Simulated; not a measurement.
# SnS: band edges against volume, part 2 of 4

Wanted: the band edges of SnS over a range of volumes. The cell was relaxed beforehand at this level; its volume lies 1.7 % under that of the starting entry.

DFT PBEsol, scalar-relativistic, plane waves, PAW.

So far. Step 4 (Bands over the whole zone, band mesh 10×10×4, V/V0 1.06): On this path the gap is direct, 1.28 eV, with the valence top between Γ and T2 and the conduction bottom between Γ and T2.

## Step 5: Curvature at the band edges, V/V0 1.06

Central differences along 13 directions give the curvature at each extremum. Two step lengths are used, which the caption names.

The input, input.yaml:

```yaml
crystal:
  lattice:
    - [4.0575627475, -0.0003174342, 0.003941586]
    - [0.0003138254, 4.0575649536, 0.003612646]
    - [0.1343381659, 1.5345037646, 11.4708163092]
  atoms:
    - { symbol: Sn, position: [0.2543738672, 0.2968045345, 0.3769744245] }
    - { symbol: Sn, position: [0.7456261328, 0.7031954655, 0.6230255755] }
    - { symbol: S, position: [0.2464023639, 0.2120423232, 0.5996371226] }
    - { symbol: S, position: [0.7535976361, 0.7879576768, 0.4003628774] }
kpoints:
  mp_grid: { grid: [8, 8, 4] }
hamiltonian:
  xc: pbesol
scf:
  occupations: { method: gaussian, width: 0.01 }
  n_extra_bands: 10
output:
  eigenvalues: true
  eigenstates:
    kpoints:
      - [7.29e-07, 0.403327794, 0.250443463]
      - [0.005166978, 0.403328194, 0.250614507]
      - [3.25e-07, 0.408494046, 0.252397253]
      - [5.748e-06, 0.403332394, 0.265048559]
      - [0.003653533, 0.406981169, 0.251945948]
      - [0.003654105, 0.399674985, 0.249182871]
      - [0.003657368, 0.403331329, 0.260891772]
      - [0.00365027, 0.403324824, 0.240237046]
      [... 257 more points cut here ...]
checkpoint:
  read: start.run
  write: ck
  compress: false
  write_wavefunctions: false
  write_every: 100000
```

Command:

```
$ dft run input.yaml --threads 4 --pin off --max-ram 8192MiB --backend cpu --events-out ev --progress --plain --runs-dir out
```

Numbers of over 12 decimals in the logs are rounded to 6 here.

The log of the run:

```text
[...]
Crystal: 4 atoms, lattice volume = 188.829 Å³
Basis set: ecut = 420 eV, 3699 PW (Γ)
Bands: 30, of which v1, the nominal top of the filled ones, is band 20 counted from 1 (19 counted from 0)
Symmetry: 2 space group operations
[...]
k-points: 132 of 256
[...]
SCF iter   3: F=-13670.909836 eV  HF=-13670.909836 eV  |F-HF|=7.66e-10  |Δ(HF+E_count)|=   1.30e-9  Δρ=8.45e-7  dr2=8.22e-10  ethr=6.89e-12  ⟨swp⟩=1.0  Hψ=9752  notcnv=0
SCF 1 converged in 3 iterations: F = -13670.909836 eV  dr2 = 8.22e-10
[...]
SCF converged after 3 iterations
Free energy (F): -13670.909836 eV
[...]
Internal energy: -13670.909836 eV  (E = F + TS)
E sigma→0 (E₀):  -13670.909836 eV
Fermi energy:    2.622426 eV
[...]
--- Band table (eV; the first three rows and the last of 132) ---
  k-point 0: bands = [... 16 lower, -1.4990, -0.0762, -0.0762, 1.7227, 3.4061, 5.4428, 5.6222, 6.7668, ... 6 higher]
  k-point 1: bands = [... 16 lower, -1.4990, -0.0762, -0.0762, 1.7225, 3.3553, 5.6222, 5.7107, 6.7670, ... 6 higher]
  k-point 2: bands = [... 16 lower, -1.4990, -0.0762, -0.0762, 1.7223, 3.3091, 5.6222, 6.2033, 6.6438, ... 6 higher]
  k-point 131: bands = [... 16 lower, -1.6700, -1.6700, 0.0807, 0.0808, 5.8600, 5.8624, 6.4776, 6.4800, ... 6 higher]
```

Run time: 25 s. Hardware: 4 threads of Arm Neoverse V1, shared host; peak memory 0.94 GiB; 99 s of CPU time.

Numbers from this step:

```yaml
gap: 1.217 eV
least_direct_gap_at_the_extrema: 1.222 eV
```

Principal masses from central differences at 0.008 and 0.03 1/Å; none where several bands meet, where no mass tensor could be fitted or where the gap at the point is too small for a parabola; further search points (duplicates, points on the flank of a listed extremum, points without a mass tensor) are left out. Band extrema:

```
      band           point      k1      k2       k3  valleys in the zone  degeneracy  E - E_VBM (eV)  direct gap there (eV)  m1 (m_e)  m2 (m_e)  m3 (m_e)  DOS mass of one valley (m_e)  conductivity mass (m_e)  non-parabolicity (1/eV)
conduction    (0,0.4,0.25)       0  0.4033   0.2504                    2           1           1.217                  1.226         -         -         -                             -                        -                        -
conduction               Z       0       0     -0.5                    1           1            1.31                  1.587      1.11      1.11      1.32                          1.18                     1.18                        -
   valence  (0,0.39,-0.29)       0  0.3929  -0.2878                    2           1               0                  1.223     0.119     0.159      39.8                          0.91                    0.204                     0.98
   valence   (0.39,0,0.51)  0.3928       0   -0.492                    2           1        -3.00e-4                  1.222     0.119     0.159      55.8                          1.02                    0.204                     0.97
```

Cartesian directions of the cell. Directional masses, by row:

```
      band           point  branch from the edge  offset from the edge (eV)  m along 100 (m_e)  m along 010 (m_e)  m along 001 (m_e)  m along 110 (m_e)  m along 101 (m_e)  m along 011 (m_e)  m along 111 (m_e)
conduction    (0,0.4,0.25)                     1                          0              0.151              0.137                  -              0.144              0.301              0.273              0.215
conduction               Z                     1                          0               1.11               1.12               1.32               1.11               1.21               1.21               1.17
   valence  (0,0.39,-0.29)                     1                          0              0.119              0.159               49.6              0.136              0.237              0.316              0.204
   valence   (0.39,0,0.51)                     1                          0              0.159              0.119                  -              0.136              0.316              0.237              0.204
```

At V/V0 = 1.06 the gap is 1.22 eV, from k = (0, 0.39, -0.29) to k = (0, 0.4, 0.25).

## Step 6: Another volume, V/V0 1.03

The next volume of the series.

The cell differs from the one that the last finished run ended in (a 4.058 → 4.097 Å, b 4.058 → 4.097 Å, c 11.574 → 11.043 Å, α 82.3 → 81.9°).

The input, input.yaml:

```yaml
crystal:
  lattice:
    - [4.0969426944, -0.0003173719, 0.0037775972]
    - [0.0003200366, 4.0969892309, 0.0034428898]
    - [0.1357021811, 1.549412583, 10.9328080477]
  atoms:
    - { symbol: Sn, position: [0.2548593275, 0.2998248756, 0.3695582703] }
    - { symbol: Sn, position: [0.7451406725, 0.7001751244, 0.6304417297] }
    - { symbol: S, position: [0.2462346888, 0.209854318, 0.6054917379] }
    - { symbol: S, position: [0.7537653112, 0.790145682, 0.3945082621] }
kpoints:
  mp_grid: { grid: [8, 8, 4] }
hamiltonian:
  xc: pbesol
scf:
  occupations: { method: gaussian, width: 0.02 }
output:
  forces: true
  stress: true
  eigenvalues: true
relax:
  adjacent_minimum: "off"
  f_tol: 0.001
  max_steps: 60
  cell: { stress_tol: 0.02, fix: [volume] }
```

The log of the run:

```text
[...]
Crystal: 4 atoms, lattice volume = 183.485 Å³
Basis set: ecut = 420 eV, 3599 PW (Γ), exchange–correlation on 60×60×150 points (8 copies of the dense FFT grid, shifted against one another)
Bands: 24, of which v1, the nominal top of the filled ones, is band 20 counted from 1 (19 counted from 0)
Symmetry: 2 space group operations
[...]
k-points: 132 of 256
[...]
cell:  # Å, volume = 183.4847 Å³
    - [4.057246, -0.000317558, 0.00395432]
    - [0.00031366, 4.057248, 0.00361542]
    - [0.134659, 1.534663, 11.147956]
  atoms:
    - { symbol: Sn, position: [0.254557, 0.298219, 0.373387] }
    - { symbol: Sn, position: [0.745443, 0.701781, 0.626613] }
    - { symbol: S, position: [0.246327, 0.210980, 0.602497] }
    - { symbol: S, position: [0.753673, 0.789020, 0.397503] }
[key lines of the parts left out:]
SCF converged after 9 iterations
Free energy (F): -13670.909858 eV
Fermi energy:    2.809813 eV
P = ⅓ Tr σ = -0.0030 GPa (-0.030 kbar)
```

The job ended after 97 s (4 threads; peak memory 0.81 GiB; 6.3 min of CPU time).

Step by step:

```
step  energy less that of the first step (eV)  largest force component (eV/Å)  pressure (GPa)  volume (Å³)
   1                                   0.0000                          0.2303           -0.88       183.48
   2                                  -0.0047                          0.2152            0.36       183.48
   3                                  -0.0139                          0.0207           -0.13       183.48
   4                                  -0.0146                          0.0110           -0.09       183.48
   5                                  -0.0150                          0.0046           -0.02       183.48
   6                                  -0.0150                          0.0008           -0.01       183.48
  7*                                  -0.0151                          0.0010            0.00       183.48
   8                                  -0.0151                          0.0021            0.00       183.48
   9                                  -0.0151                          0.0007            0.00       183.48
 10*                                  -0.0151                          0.0007            0.00       183.48
```

Relaxation steps marked * repeat the geometry before them on a plane-wave basis chosen anew for their cell, so energy and pressure can jump there. Relaxation step 8 was tried and not accepted.

The run keeps the 2 symmetry operations that it works with, so distortions that break them were not tested.

```
cell as run  before  after  change
      a (Å)   4.097  4.057  -1.0 %
      b (Å)   4.097  4.057  -1.0 %
      α (°)   81.89  82.11  +0.3 %
      β (°)   89.24  89.26  +0.0 %
```

The atoms that moved most (Å, along periodic axes as changes of fractional coordinates times the final cell, across vacuum about the mean position):

```
atom      dx      dy      dz  length
 Sn1  -0.001  -0.004   0.015   0.016
 Sn2   0.001   0.004  -0.015   0.016
  S3   0.000   0.003  -0.011   0.012
  S4   0.000  -0.003   0.011   0.012
```

The relaxed structure:

```xyz
4
Lattice="4.0572 -0.0003 0.0040 0.0003 4.0572 0.0036 0.1347 1.5347 11.1480" Properties=species:S:1:pos:R:3
Sn    1.0832    1.7829    4.1646
Sn    3.1090    3.8087    6.9909
S     1.0806    1.7805    6.7183
S     3.1116    3.8110    4.4372
```

The relaxation ends with a largest force component of 7.1e-4 eV/Å.

## Step 7: Bands over the whole zone, band mesh 10×10×4, V/V0 1.03

The input, input.yaml:

```yaml
crystal:
  lattice:
    - [4.0572457794, -0.0003175582, 0.0039543245]
    - [0.0003136602, 4.0572482746, 0.0036154209]
    - [0.1346593197, 1.5346626909, 11.1479555768]
  atoms:
    - { symbol: Sn, position: [0.2545573221, 0.298218633, 0.3733870294] }
    - { symbol: Sn, position: [0.7454426779, 0.701781367, 0.6266129706] }
    - { symbol: S, position: [0.2463272272, 0.2109795633, 0.6024967526] }
    - { symbol: S, position: [0.7536727728, 0.7890204367, 0.3975032474] }
kpoints:
  mp_grid: { grid: [8, 8, 4] }
  band_path:
    path:
      - [[0.0, 0.0, 0.0], [-0.5, 0.0, 0.0]]
      - [[0.0, -0.5, 0.0], [0.0, 0.0, 0.0], [0.0, 0.0, 0.5]]
      - [[0.5, 0.5, 0.5], [0.0, 0.0, 0.0], [0.0, 0.5, 0.5]]
      - [[0.5, 0.0, 0.5], [0.0, 0.0, 0.0], [-0.5, 0.5, 0.0]]
    npoints: 8
hamiltonian:
  xc: pbesol
scf:
  occupations: { method: gaussian, width: 0.01 }
  n_extra_bands: 10
output:
  eigenvalues: true
  boltztrap: { nscf_kmesh: [10, 10, 4] }
checkpoint:
  read: start.run
  write: ck
  compress: false
  write_wavefunctions: false
  write_every: 100000
```

The log of the run:

```text
[...]
Crystal: 4 atoms, lattice volume = 183.485 Å³
Basis set: ecut = 420 eV, 3593 PW (Γ)
Bands: 30, of which v1, the nominal top of the filled ones, is band 20 counted from 1 (19 counted from 0)
Symmetry: 2 space group operations
[...]
k-points: 132 of 256
[...]
--- Band table (eV; the first three rows and the last of 132) ---
  k-point 0: bands = [... 16 lower, -1.3123, 0.1109, 0.1109, 1.9109, 3.6066, 5.6111, 5.8091, 6.9543, ... 6 higher]
  k-point 1: bands = [... 16 lower, -1.3123, 0.1109, 0.1109, 1.9106, 3.5401, 5.8092, 5.9126, 6.9546, ... 6 higher]
  k-point 2: bands = [... 16 lower, -1.3123, 0.1109, 0.1109, 1.9104, 3.4810, 5.8092, 6.4589, 6.9100, ... 6 higher]
  k-point 131: bands = [... 16 lower, -1.4835, -1.4835, 0.2678, 0.2679, 6.0451, 6.0486, 6.6645, 6.6678, ... 6 higher]
[key lines of the parts left out:]
SCF converged after 3 iterations
Free energy (F): -13670.909872 eV
Fermi energy:    2.809784 eV
```

It took 21 s on 4 threads; peak memory 0.81 GiB.

The electronic bands at the labelled points (eV, zero at the Fermi level of the run; v1 is the highest filled band, c1 the lowest empty one):

```
     point     v4     v3     v2     v1    c1    c2    c3    c4
         Γ  -4.12  -2.70  -2.70  -0.90  0.80  2.80  3.00  4.14
   halfway  -3.40  -2.42  -1.32  -1.29  1.30  1.64  2.40  3.13
         X  -2.59  -2.59  -1.05  -1.05  1.04  1.04  1.74  1.74
 jump to Y  -2.59  -2.59  -1.05  -1.05  1.04  1.04  1.74  1.74
   halfway  -3.40  -2.42  -1.32  -1.29  1.30  1.64  2.40  3.13
         Γ  -4.12  -2.70  -2.70  -0.90  0.80  2.80  3.00  4.14
   halfway  -4.12  -2.70  -2.70  -0.90  0.73  3.00  3.10  4.14
         Z  -4.12  -2.70  -2.70  -0.90  0.67  3.00  3.65  4.10
jump to R2  -4.29  -4.29  -2.54  -2.54  3.23  3.24  3.85  3.86
   halfway  -3.58  -2.37  -2.02  -0.96  1.10  2.10  2.12  3.55
         Γ  -4.12  -2.70  -2.70  -0.90  0.80  2.80  3.00  4.14
   halfway  -3.40  -2.42  -1.32  -1.29  1.28  1.64  2.40  3.13
        T2  -2.59  -2.59  -1.05  -1.05  1.04  1.05  1.74  1.74
jump to U2  -2.59  -2.59  -1.05  -1.05  1.05  1.05  1.74  1.74
   halfway  -3.40  -2.42  -1.32  -1.29  1.25  1.64  2.40  3.13
         Γ  -4.12  -2.70  -2.70  -0.90  0.80  2.80  3.00  4.14
   halfway  -3.58  -2.37  -2.02  -0.95  1.10  2.10  2.12  3.52
        V2  -4.29  -4.29  -2.54  -2.54  3.24  3.25  3.84  3.85
```

On this path the gap is direct, 1.28 eV, with the valence top between U2 and Γ and the conduction bottom between U2 and Γ.

## Step 8: Curvature at the band edges, V/V0 1.03

input.yaml, the sections that differ from step 7:

```yaml
kpoints:
  mp_grid: { grid: [8, 8, 4] }
output:
  eigenvalues: true
  eigenstates:
    kpoints:
      - [1.21e-07, 0.40340195, 0.250363015]
      - [0.005165967, 0.403402349, 0.250534469]
      - [-2.83e-07, 0.408567799, 0.252317009]
      - [5.156e-06, 0.403406553, 0.264557033]
      - [0.00365264, 0.407055039, 0.251865933]
      - [0.003653212, 0.399749425, 0.249102569]
      - [0.003656486, 0.403405487, 0.260520938]
      - [0.003649366, 0.403398977, 0.240447565]
      [... 257 more points cut here ...]
# crystal, hamiltonian, scf, checkpoint: as in step 7
```

The log of the run:

```text
[...]
Crystal: 4 atoms, lattice volume = 183.485 Å³
Basis set: ecut = 420 eV, 3593 PW (Γ)
Bands: 30, of which v1, the nominal top of the filled ones, is band 20 counted from 1 (19 counted from 0)
Symmetry: 2 space group operations
[...]
k-points: 132 of 256
[...]
--- Band table (eV; the first three rows and the last of 132) ---
  k-point 0: bands = [... 16 lower, -1.3123, 0.1109, 0.1109, 1.9109, 3.6066, 5.6111, 5.8091, 6.9543, ... 6 higher]
  k-point 1: bands = [... 16 lower, -1.3123, 0.1109, 0.1109, 1.9106, 3.5401, 5.8092, 5.9126, 6.9546, ... 6 higher]
  k-point 2: bands = [... 16 lower, -1.3123, 0.1109, 0.1109, 1.9104, 3.4810, 5.8092, 6.4589, 6.9100, ... 6 higher]
  k-point 131: bands = [... 16 lower, -1.4835, -1.4835, 0.2678, 0.2679, 6.0451, 6.0486, 6.6645, 6.6678, ... 6 higher]
[key lines of the parts left out:]
SCF converged after 3 iterations
Free energy (F): -13670.909872 eV
Fermi energy:    2.809784 eV
```

The job ended after 22 s (4 threads; peak memory 0.93 GiB; 88 s of CPU time).

Principal masses from central differences at 0.008 and 0.03 1/Å; none where several bands meet, where no mass tensor could be fitted or where the gap at the point is too small for a parabola; further search points (duplicates, points on the flank of a listed extremum, points without a mass tensor) are left out. Band extrema:

```
      band           point      k1      k2       k3  valleys in the zone  degeneracy  E - E_VBM (eV)  direct gap there (eV)  m1 (m_e)  m2 (m_e)  m3 (m_e)  DOS mass of one valley (m_e)  conductivity mass (m_e)  non-parabolicity (1/eV)
conduction    (0,0.4,0.25)       0  0.4034   0.2504                    2           1           1.217                  1.226     0.137     0.151      49.8                          1.01                    0.216                        -
conduction               Z       0       0     -0.5                    1           1           1.294                  1.571       1.1      1.11      1.11                          1.11                     1.11                        -
   valence  (0,0.39,-0.29)       0  0.3929  -0.2935                    2           1               0                  1.224     0.119     0.159      29.3                         0.822                    0.204                     0.99
   valence   (0.39,0,0.51)  0.3927       0  -0.4895                    2           1        -5.00e-4                  1.222     0.119     0.159      43.4                         0.936                    0.204                     0.96
```

At V/V0 = 1.03 the gap is 1.22 eV, from k = (0, 0.39, -0.29) to k = (0, 0.4, 0.25), against 1.22 eV (k = (0, 0.39, -0.29) to k = (0, 0.4, 0.25)) at 1.06.

## Step 9: Another volume, V/V0 0.97

The next volume of the series.

The cell differs from the one that the last finished run ended in (a 4.057 → 4.016 Å, b 4.057 → 4.016 Å, c 11.254 → 10.824 Å, α 82.1 → 81.9°).

The input, input.yaml:

```yaml
crystal:
  lattice:
    - [4.0157936858, -0.0003110856, 0.0037027735]
    - [0.0003136976, 4.0158393005, 0.0033746958]
    - [0.1330142994, 1.518723041, 10.7162596114]
  atoms:
    - { symbol: Sn, position: [0.2548593275, 0.2998248756, 0.3695582703] }
    - { symbol: Sn, position: [0.7451406725, 0.7001751244, 0.6304417297] }
    - { symbol: S, position: [0.2462346888, 0.209854318, 0.6054917379] }
    - { symbol: S, position: [0.7537653112, 0.790145682, 0.3945082621] }
kpoints:
  mp_grid: { grid: [8, 8, 4] }
hamiltonian:
  xc: pbesol
scf:
  occupations: { method: gaussian, width: 0.02 }
output:
  forces: true
  stress: true
  eigenvalues: true
relax:
  adjacent_minimum: "off"
  f_tol: 0.001
  max_steps: 60
  cell: { stress_tol: 0.02, fix: [volume] }
```

The log of the run:

```text
[...]
Crystal: 4 atoms, lattice volume = 172.796 Å³
Basis set: ecut = 420 eV, 3373 PW (Γ), exchange–correlation on 54×54×150 points (8 copies of the dense FFT grid, shifted against one another)
Bands: 24, of which v1, the nominal top of the filled ones, is band 20 counted from 1 (19 counted from 0)
Symmetry: 2 space group operations
[...]
k-points: 132 of 256
[...]
cell:  # Å, volume = 172.7962 Å³
    - [4.056975, -0.00031725, 0.00392205]
    - [0.000313893, 4.056982, 0.00362223]
    - [0.135162, 1.535125, 10.500039]
  atoms:
    - { symbol: Sn, position: [0.254858, 0.301231, 0.365535] }
    - { symbol: Sn, position: [0.745142, 0.698769, 0.634465] }
    - { symbol: S, position: [0.246107, 0.208581, 0.608798] }
    - { symbol: S, position: [0.753893, 0.791419, 0.391202] }
[key lines of the parts left out:]
SCF converged after 6 iterations
Free energy (F): -13670.910029 eV
Fermi energy:    3.214739 eV
P = ⅓ Tr σ = -0.0033 GPa (-0.033 kbar)
```

The job ended after 63 s (4 threads; peak memory 0.78 GiB; 4.1 min of CPU time).

Step by step:

```
step  energy less that of the first step (eV)  largest force component (eV/Å)  pressure (GPa)  volume (Å³)
   1                                   0.0000                          0.2576            1.03       172.80
   2                                  -0.0106                          0.1487           -0.36       172.80
   3                                  -0.0160                          0.0145            0.07       172.80
   4                                  -0.0166                          0.0073            0.07       172.80
   5                                  -0.0169                          0.0006            0.01       172.80
   6                                  -0.0169                          0.0003            0.00       172.80
  7*                                  -0.0169                          0.0001            0.00       172.80
```

Relaxation steps marked * repeat the geometry before them on a plane-wave basis chosen anew for their cell, so energy and pressure can jump there.

Forces are held to the 2 operations that the run works with; a distortion that breaks them can't arise in this run.

```
cell as run  before  after  change
      a (Å)   4.016  4.057  +1.0 %
      b (Å)   4.016  4.057  +1.0 %
      α (°)   81.89  81.63  -0.3 %
      β (°)   89.24  89.22  -0.0 %
```

The atoms that moved most (Å, along periodic axes as changes of fractional coordinates times the final cell, across vacuum about the mean position):

```
atom     dx      dy      dz  length
 Sn2  0.000  -0.004   0.015   0.015
 Sn1  0.000   0.004  -0.015   0.015
  S4  0.000   0.003  -0.013   0.013
  S3  0.000  -0.003   0.013   0.013
```

The relaxed structure:

```xyz
4
Lattice="4.0570 -0.0003 0.0039 0.0003 4.0570 0.0036 0.1352 1.5351 10.5000" Properties=species:S:1:pos:R:3
Sn    1.0835    1.7832    3.8402
Sn    3.1090    3.8086    6.6674
S     1.0808    1.7807    6.3941
S     3.1116    3.8111    4.1135
```

The relaxation ends with a largest force component of 1.3e-4 eV/Å.

(Continued in part 3 of 4.)

[Launcher and loader lines and one remark on files are left out of these logs.]

[Logs are printed without paths, hosts, clocks, repeated set-up lines and the standing remarks that a program may print on its own settings, such as how far it seeks lower states.]

[Hosts, paths, dates, database ids (printed as entryN), source tags and the programs' standing remarks are cut or masked in the printed files.]
